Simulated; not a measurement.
# GaAs (F-43m): G0W0 against the exchange fraction of its start

How do the start's gap and the G0W0 gap of GaAs (F-43m) follow the exact-exchange fraction?

Main program and level: unnamed code; G0W0 on a series of starts, plane waves, PAW.

**The experiments to reproduce.**

- Gap 1.51 eV: band-edge emission energy from PL (direct gap at Gamma); photoluminescence, 633 nm excitation; 77 K; bulk crystal (MBE GaAs matrix around a thin InAs wetting layer on semi-insulating GaAs (100)) (“Photoluminescence of InAs/GaAs quantum dots under direct two-photon excitation”, 2020, pmc:7331710).

- Gap 1.418 ± 0.005 eV: direct gap E0 at Gamma from PR; modulated photoreflectance, low-field lineshape fit; 300 K; bulk crystal (semi-insulating GaAs(001) reference substrate) (“Evidence of valence band perturbations in GaAsN/GaAs(001): A combined variable-angle spectroscopic ellipsometry and modulated photoreflectance investigation”, 2008, arxiv:0805.2212).

- Gap 1.42 eV: fundamental direct gap E0 at Gamma, seen as sharp points in Psi and Delta; spectroscopic ellipsometry; 300 K; bulk crystal (semi-insulating GaAs (100) substrate) (“Ellipsometric study of the Electronic Structure of GaMnAs and LT-GaAs”, 2004, arxiv:cond-mat/0404304).

- Gap 1.412 ± 0.01 eV: direct gap E0 at Gamma from ellipsometry; variable-angle spectroscopic ellipsometry, parametric critical-point fit; 300 K; bulk crystal (semi-insulating GaAs(001) reference substrate with native oxide) (“Evidence of valence band perturbations in GaAsN/GaAs(001): A combined variable-angle spectroscopic ellipsometry and modulated photoreflectance investigation”, 2008, arxiv:0805.2212).

Report form: the programs' logs are mostly left out.

## (1) Starting point

Symmetry: F-43m, No. 216, cubic system. Conventional cell: a = 5.654 Å, b = 5.654 Å, c = 5.654 Å, α = 90.00°, β = 90.00°, γ = 90.00°. Ga has 4 As at 2.45 Å nearest. Nearest to As lie 4 Ga at 2.45 Å. Farther neighbours are not listed.

The cell and positions come from the Crystallography Open Database and are kept as given unless a step says otherwise.

## (2) Start PBE

G0W0 replaces the xc potential by the self-energy, built once from these orbitals. Only a window of levels is corrected, while the sums run over the empty bands that the input names. This step takes PAW set soft_1 files.

This step: G0W0 on PBE, plane waves, PAW; PAW set soft_1.

input.yaml

```yaml
crystal:
  lattice:
    - [0.0, 2.82685, 2.82685]
    - [2.82685, 0.0, 2.82685]
    - [2.82685, 2.82685, 0.0]
  atoms:
    - { symbol: Ga, position: [0.0, 0.0, 0.0] }
    - { symbol: As, position: [0.25, 0.25, 0.25] }
kpoints:
  mp_grid: { grid: [6, 6, 6] }
hamiltonian:
  xc: pbe
  pseudopotentials: { kind: paw, paw: { folder: soft_1 } }
scf:
  occupations: { method: fixed }
gw:
  n_empty_bands: 188
  ecut_chi: 150.0
  qp_bands: [v2, c2]
  qp_kpoints: band_edges
  screening: { model: contour_deformation }
```

Launch:

```sh
$ dft run input.yaml --threads 3 --pin off --max-ram 92160MiB --backend cuda --events-out ev --progress --plain --runs-dir out --devices 1 --max-vram 13GiB
```

The job ended after 25 s (1 × NVIDIA H100 80GB HBM3 (shared by 6 runs) with 3 threads of AMD EPYC 7R13 (Zen 3), shared host; peak memory 1.2 GiB).

Numbers from this step:

```yaml
bands_summed: 202
rpa_eps_infinity_on_this_mesh_eigenvalues: 50.13, 50.13, 50.13
plane_waves_in_the_screening_matrix: 169
q_points_in_the_mesh: 216
g0w0_gap_on_the_mesh: 1.235 eV
k_of_the_valence_top: 0, 0, 0
k_of_the_conduction_bottom: 0, 0, 0
starting_gap_on_the_mesh: 0.5160 eV
z_at_the_valence_top: 0.7491
z_at_the_conduction_bottom: 0.7607
least_direct_g0w0_gap_on_the_computed_points: 1.235 eV
```

The gap on the mesh goes from 0.52 eV to 1.23 eV, a correction of +0.72 eV. Between the two edge states, bare exchange in place of the xc potential would open the gap by 5.55 eV, and correlation takes back 4.83 eV.

## (3) Start PBE with 15 % screened exact exchange

The share of exact exchange in the start is moved, to follow start and result together. These starts are built on PBE, whatever the semilocal base run was.

This step: G0W0 on PBE, screened, (fraction 0.15, omega 0.2078 1/A), plane waves, PAW; PAW set soft_1.

Edit input.yaml of step 2 so:

```diff
@@ -11,3 +11,6 @@
 hamiltonian:
-  xc: pbe
+  xc:
+    exchange: pbe
+    correlation: pbe
+    exx: { coeff: 0.15, omega: 0.2078 }
   pseudopotentials: { kind: paw, paw: { folder: soft_1 } }
```

Run time: 62 s. Hardware: 1 × NVIDIA H100 80GB HBM3 (shared by 6 runs) with 3 threads; peak memory 1.4 GiB.

Numbers from this step:

```
bands summed                                 : 202
RPA ε∞ on this mesh (eigenvalues)            : 16.92, 16.92, 16.92
plane waves in the screening matrix          : 169
q-points in the mesh                         : 216
G0W0 gap on the mesh                         : 1.556 eV
k of the valence top                         : 0, 0, 0
k of the conduction bottom                   : 0, 0, 0
starting gap on the mesh                     : 1.041 eV
Z at the valence top                         : 0.7768
Z at the conduction bottom                   : 0.7877
least direct G0W0 gap on the computed points : 1.556 eV
```

Against the run with 6×6×6 mesh, 188 empty bands, screening to 150 eV, PAW set soft_1 files on PBE, the gap moves by +0.32 eV, while the start moved by +0.53 eV.

## (4) Start PBE with 35 % screened exact exchange

This step: G0W0 on PBE, screened, (fraction 0.35, omega 0.2078 1/A), plane waves, PAW; PAW set soft_1.

Edit input.yaml of step 3 so:

```diff
@@ -14,3 +14,3 @@
     correlation: pbe
-    exx: { coeff: 0.15, omega: 0.2078 }
+    exx: { coeff: 0.35, omega: 0.2078 }
   pseudopotentials: { kind: paw, paw: { folder: soft_1 } }
```

It took 37 s on 1 × NVIDIA H100 80GB HBM3 (shared by 6 runs) with 3 threads; peak memory 1.4 GiB; 40 s of CPU time.

Numbers from this step:

* bands summed: 202
* RPA ε∞ on this mesh (eigenvalues): 10.11, 10.11, 10.11
* plane waves in the screening matrix: 169
* G0W0 gap on the mesh: 1.917 eV
* k of the valence top: 0, 0, 0
* k of the conduction bottom: 0, 0, 0
* starting gap on the mesh: 1.822 eV
* least direct G0W0 gap on the computed points: 1.917 eV

Against the run with 6×6×6 mesh, 188 empty bands, screening to 150 eV, PAW set soft_1 files on PBE with 15 % screened exact exchange, the gap moves by +0.36 eV, while the start moved by +0.78 eV.

## (5) Start PBE with 40 % screened exact exchange

This step: G0W0 on PBE, screened, (fraction 0.4, omega 0.2078 1/A), plane waves, PAW; PAW set soft_1.

Edit input.yaml of step 4 so:

```diff
@@ -14,3 +14,3 @@
     correlation: pbe
-    exx: { coeff: 0.35, omega: 0.2078 }
+    exx: { coeff: 0.4, omega: 0.2078 }
   pseudopotentials: { kind: paw, paw: { folder: soft_1 } }
```

The job ended after 31 s (1 × NVIDIA H100 80GB HBM3 (shared by 6 runs) with 3 threads; peak memory 1.4 GiB; 45 s of CPU time).

This step gave:

```
bands summed                                 : 202
RPA ε∞ on this mesh (eigenvalues)            : 9.295, 9.295, 9.295
plane waves in the screening matrix          : 169
G0W0 gap on the mesh                         : 2.005 eV
k of the valence top                         : 0, 0, 0
k of the conduction bottom                   : 0, 0, 0
starting gap on the mesh                     : 2.030 eV
least direct G0W0 gap on the computed points : 2.005 eV
```

Against the run with 6×6×6 mesh, 188 empty bands, screening to 150 eV, PAW set soft_1 files on PBE with 35 % screened exact exchange, the gap moves by +0.09 eV, while the start moved by +0.21 eV.

## (6) Start PBE with 60 % screened exact exchange

This step: G0W0 on PBE, screened, (fraction 0.6, omega 0.2078 1/A), plane waves, PAW; PAW set soft_1.

Edit input.yaml of step 5 so:

```diff
@@ -14,3 +14,3 @@
     correlation: pbe
-    exx: { coeff: 0.4, omega: 0.2078 }
+    exx: { coeff: 0.6, omega: 0.2078 }
   pseudopotentials: { kind: paw, paw: { folder: soft_1 } }
```

It took 43 s on 1 × NVIDIA H100 80GB HBM3 (shared by 6 runs) with 3 threads; peak memory 1.5 GiB; 54 s of CPU time.

Numbers from this step:

```
bands summed                                 : 202
RPA ε∞ on this mesh (eigenvalues)            : 7.155, 7.155, 7.155
plane waves in the screening matrix          : 169
G0W0 gap on the mesh                         : 2.357 eV
k of the valence top                         : 0, 0, 0
k of the conduction bottom                   : 0, 0, 0
starting gap on the mesh                     : 2.907 eV
least direct G0W0 gap on the computed points : 2.357 eV
```

Against the run with 6×6×6 mesh, 188 empty bands, screening to 150 eV, PAW set soft_1 files on PBE with 40 % screened exact exchange, the gap moves by +0.35 eV, while the start moved by +0.88 eV.

## (7) Start PBE with 90 % screened exact exchange

This step: G0W0 on PBE, screened, (fraction 0.9, omega 0.2078 1/A), plane waves, PAW; PAW set soft_1.

Edit input.yaml of step 6 so:

```diff
@@ -14,3 +14,3 @@
     correlation: pbe
-    exx: { coeff: 0.6, omega: 0.2078 }
+    exx: { coeff: 0.9, omega: 0.2078 }
   pseudopotentials: { kind: paw, paw: { folder: soft_1 } }
```

It took 43 s on 1 × NVIDIA H100 80GB HBM3 (shared by 6 runs) with 3 threads; peak memory 1.5 GiB; 57 s of CPU time.

This step gave:

```yaml
bands_summed: 202
rpa_eps_infinity_on_this_mesh_eigenvalues: 5.427, 5.427, 5.427
plane_waves_in_the_screening_matrix: 169
g0w0_gap_on_the_mesh: 2.880 eV
k_of_the_valence_top: 0, 0, 0
k_of_the_conduction_bottom: 0, -0.5, -0.5
starting_gap_on_the_mesh: 3.858 eV
least_direct_g0w0_gap_on_the_computed_points: 2.885 eV
```

Against the run with 6×6×6 mesh, 188 empty bands, screening to 150 eV, PAW set soft_1 files on PBE with 60 % screened exact exchange, the gap moves by +0.52 eV, while the start moved by +0.95 eV.

## (8) The series

All with 6×6×6 mesh, 188 empty bands, screening to 150 eV, PAW set soft_1 files. The hybrids mix exact exchange into PBE, at short range alone; the row at zero is PBE. Times are wall times on 1 × NVIDIA H100 80GB HBM3 (shared by 6 runs) with 3 threads of AMD EPYC 7R13 (Zen 3), shared host. The host was busy with other work, so they are no guide to cost.

| exact-exchange fraction | starting gap (eV) | G0W0 gap (eV) | shift (eV) | mean RPA ε∞ | time |
| --- | --- | --- | --- | --- | --- |
| 0 | 0.52 | 1.23 | +0.72 | 50.13 | 25 s |
| 0.15 | 1.04 | 1.56 | +0.51 | 16.92 | 62 s |
| 0.35 | 1.82 | 1.92 | +0.10 | 10.11 | 37 s |
| 0.4 | 2.03 | 2.01 | −0.02 | 9.30 | 31 s |
| 0.6 | 2.91 | 2.36 | −0.55 | 7.16 | 43 s |
| 0.9 | 3.86 | 2.88 | −0.98 | 5.43 | 43 s |

How the two edges are built up, in eV (the quasiparticle level is the starting level plus Σx plus Σc less Vxc):

| run | edge | start | Σx | Σc | Vxc | Z | QP |
| --- | --- | --- | --- | --- | --- | --- | --- |
| PBE | valence top | 7.93 | -16.87 | 1.04 | -15.32 | 0.75 | 7.43 |
| PBE | conduction bottom | 8.45 | -12.04 | -3.79 | -16.05 | 0.76 | 8.66 |
| PBE with 90 % screened exact exchange | valence top | 6.25 | -16.60 | 0.81 | -16.44 | 0.84 | 6.90 |
| PBE with 90 % screened exact exchange | conduction bottom | 10.11 | -5.90 | -3.37 | -8.94 | 0.85 | 9.78 |

For a hybrid start, Vxc holds its share of exact exchange.

## (9) Results

```
PBE                                   : start 0.52 eV, G0W0 1.23 eV
PBE with 15 % screened exact exchange : start 1.04 eV, G0W0 1.56 eV
PBE with 35 % screened exact exchange : start 1.82 eV, G0W0 1.92 eV
PBE with 40 % screened exact exchange : start 2.03 eV, G0W0 2.01 eV
PBE with 60 % screened exact exchange : start 2.91 eV, G0W0 2.36 eV
PBE with 90 % screened exact exchange : start 3.86 eV, G0W0 2.88 eV
known limits                          : not at the basis limit; mesh may overstate the screening; no spin-orbit coupling; coarse k mesh
```

From 0 to 0.9 the starting gap changes by +3.34 eV and the G0W0 gap by +1.65 eV, while the mean ε∞ goes from 50.13 to 5.43. Between PBE with 60 % screened exact exchange and PBE with 90 % screened exact exchange the G0W0 conduction edge passes to a state of another character (Σx -10.7 against -5.9 eV), so the series joins unlike states. Near the crossing the other state may lie outside the window of levels solved, and the gap is then an upper bound. Against experiment, by G0W0@PBE: the direct gap of 1.23 eV lies −0.28 eV from the measured 1.51 eV (exciton, 77 K, 2020); the direct gap of 1.23 eV lies −0.18 eV from the measured 1.418 ± 0.005 eV (direct, 300 K, 2008); the direct gap of 1.23 eV lies −0.19 eV from the measured 1.42 eV (direct, 300 K, 2004); the direct gap of 1.23 eV lies −0.18 eV from the measured 1.412 ± 0.01 eV (direct, 300 K, 2008). An exciton line or allowed optical edge lies below the quasiparticle gap by the binding energy; a forbidden edge can push the onset above it. The fundamental gap at the top of the series is 2.88 eV. These are gaps on a coarse mesh. The calculation has static nuclei and no excitons; a measured gap holds zero-point and thermal motion, which mostly lowers it. Bands and cutoff are finite, so the gap is not at the basis limit. The miss can reach some tenths of an eV and take either sign; the mesh is an error of its own. The 6×6×6 mesh is coarse for this cell (its supercell is 24 Å along the shortest edge). The RPA ε∞ on it, from the PBE start, is 50.13; such meshes misread the long-range screening, most where the gap is narrow. For the PBE start: The RPA ε∞ on this mesh reaches over 25; with a narrow direct gap a coarse mesh can overstate it, and the correction is then too small. The many-body steps are scalar-relativistic: spin-orbit coupling is not in them.

[Paths, hosts, dates, memory and timing lines, banners, echoed tables and standing remarks are left out of the program output.]

[Logs are printed without paths, hosts, clocks, repeated set-up lines and the standing remarks that a program may print on its own settings, such as how far it seeks lower states.]

[Runs of the session that timed out or met a known fault of the program may be left out.]

[Cells called generated may have been cut or substituted from an entry of the Crystallography Open Database or the Materials Project.]

[Hosts, paths, dates, database ids (printed as entryN), source tags and the programs' standing remarks are cut or masked in the printed files.]
